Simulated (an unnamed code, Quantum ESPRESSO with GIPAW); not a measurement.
# CH4O: reducing one 13C shielding tensor by hand

A GIPAW calculation (PBEsol, plane-wave PAW, Quantum ESPRESSO with GIPAW in a patched development version; no macroscopic shape term) gives this shielding tensor, in ppm and Cartesian axes, for one C site of CH4O (atom 5; COH3; site symmetry 1):

```
     89.23        0.07       -2.62
     -0.76      150.26       31.81
     -2.52       33.68      118.17
```

The cell is the P2_12_12_1 form of a database entry, atoms relaxed, static and at 0 K.

Shifts follow from reference lines fitted to measured solids with this functional and these files. 13C: δ = (162.2 − σ), zero at TMS, fitted to 6 measured values, from C, KHCO3, Li2CO3, MgCO3, Na2CO3 and SiC, with a scatter of 0.77 ppm r.m.s., on σ without the shape term. Kinds of site that fitted badly were split off after the misses were seen, so the scatter is that of the points kept.

**Task.** Find the isotropic shielding, the principal values, span and skew, and the reduced anisotropy and asymmetry, and turn them into shifts.

1. The isotropic value is a third of the trace: (89.23 + 150.26 + 118.17) / 3 = 119.2 ppm.

2. Line positions depend to first order on the symmetric part alone, (σ + σᵀ)/2. The antisymmetric part, at most 0.9 ppm here, drops out. Less the isotropic value, the symmetric part is

```
    -29.99       -0.34       -2.57
     -0.34       31.04       32.74
     -2.57       32.74       -1.05
```

3. For this traceless matrix D, let p = tr(D²)/6 = 670.3 and q = det(D)/2 = 16493. With φ = arccos(q / p^(3/2)) / 3 = 6.04°, the eigenvalues are 2√p cos(φ + 120°·m): 51.5, -21.0 and -30.5. So σ11 = 88.8, σ22 = 98.2 and σ33 = 170.7 ppm.

4. Span Ω = σ33 − σ11 = 82.0 ppm. Skew κ = 3(σ_iso − σ22)/Ω = 0.77.

5. In the Haeberlen order, zz is the value farthest from σ_iso (170.7), yy the nearest (98.2). The reduced anisotropy is σ_zz − σ_iso = 51.5 ppm and η = (σ_yy − σ_xx)/(σ_zz − σ_iso) = 0.18.

6. On the shift scale δ = (162.2 − σ): δ_iso = 43.0 ppm, δ11 = 73.5, δ22 = 64.0, δ33 = -8.5 ppm. From the shielding alone, a static powder pattern of a rigid site has its edges at δ11 and δ33 and its peak at δ22; dipolar coupling to nearby protons would widen it unless decoupled. The line's scatter, 0.77 ppm, is the least error to expect on δ_iso.

Wall times in the study that this comes from, which may hold more runs than are used here (PBEsol, H4CO, 24 atoms, k-mesh 3×3×2, cutoff 55 Ry), all on 4 MPI ranks of Intel Xeon 6975P-C (Granite Rapids), shared host:

| program | run | wall time |
| --- | --- | --- |
| Quantum ESPRESSO | SCF | 20 s |
| Quantum ESPRESSO's gipaw.x | NMR shieldings | 79 s |

Each time is that of one step. Some steps read the files of earlier runs, which need not all be listed here.

[Banner, clock, file and message-heading lines were taken out of the pw.x and gipaw.x logs.]

[Logs are printed without paths, hosts, clocks, repeated set-up lines and the standing remarks that a program may print on its own settings, such as how far it seeks lower states.]

[Hosts, paths, dates, database ids (printed as entryN), source tags and the programs' standing remarks are cut or masked in the printed files.]

[This study's Quantum ESPRESSO runs used a patched development version (8.0dev).]
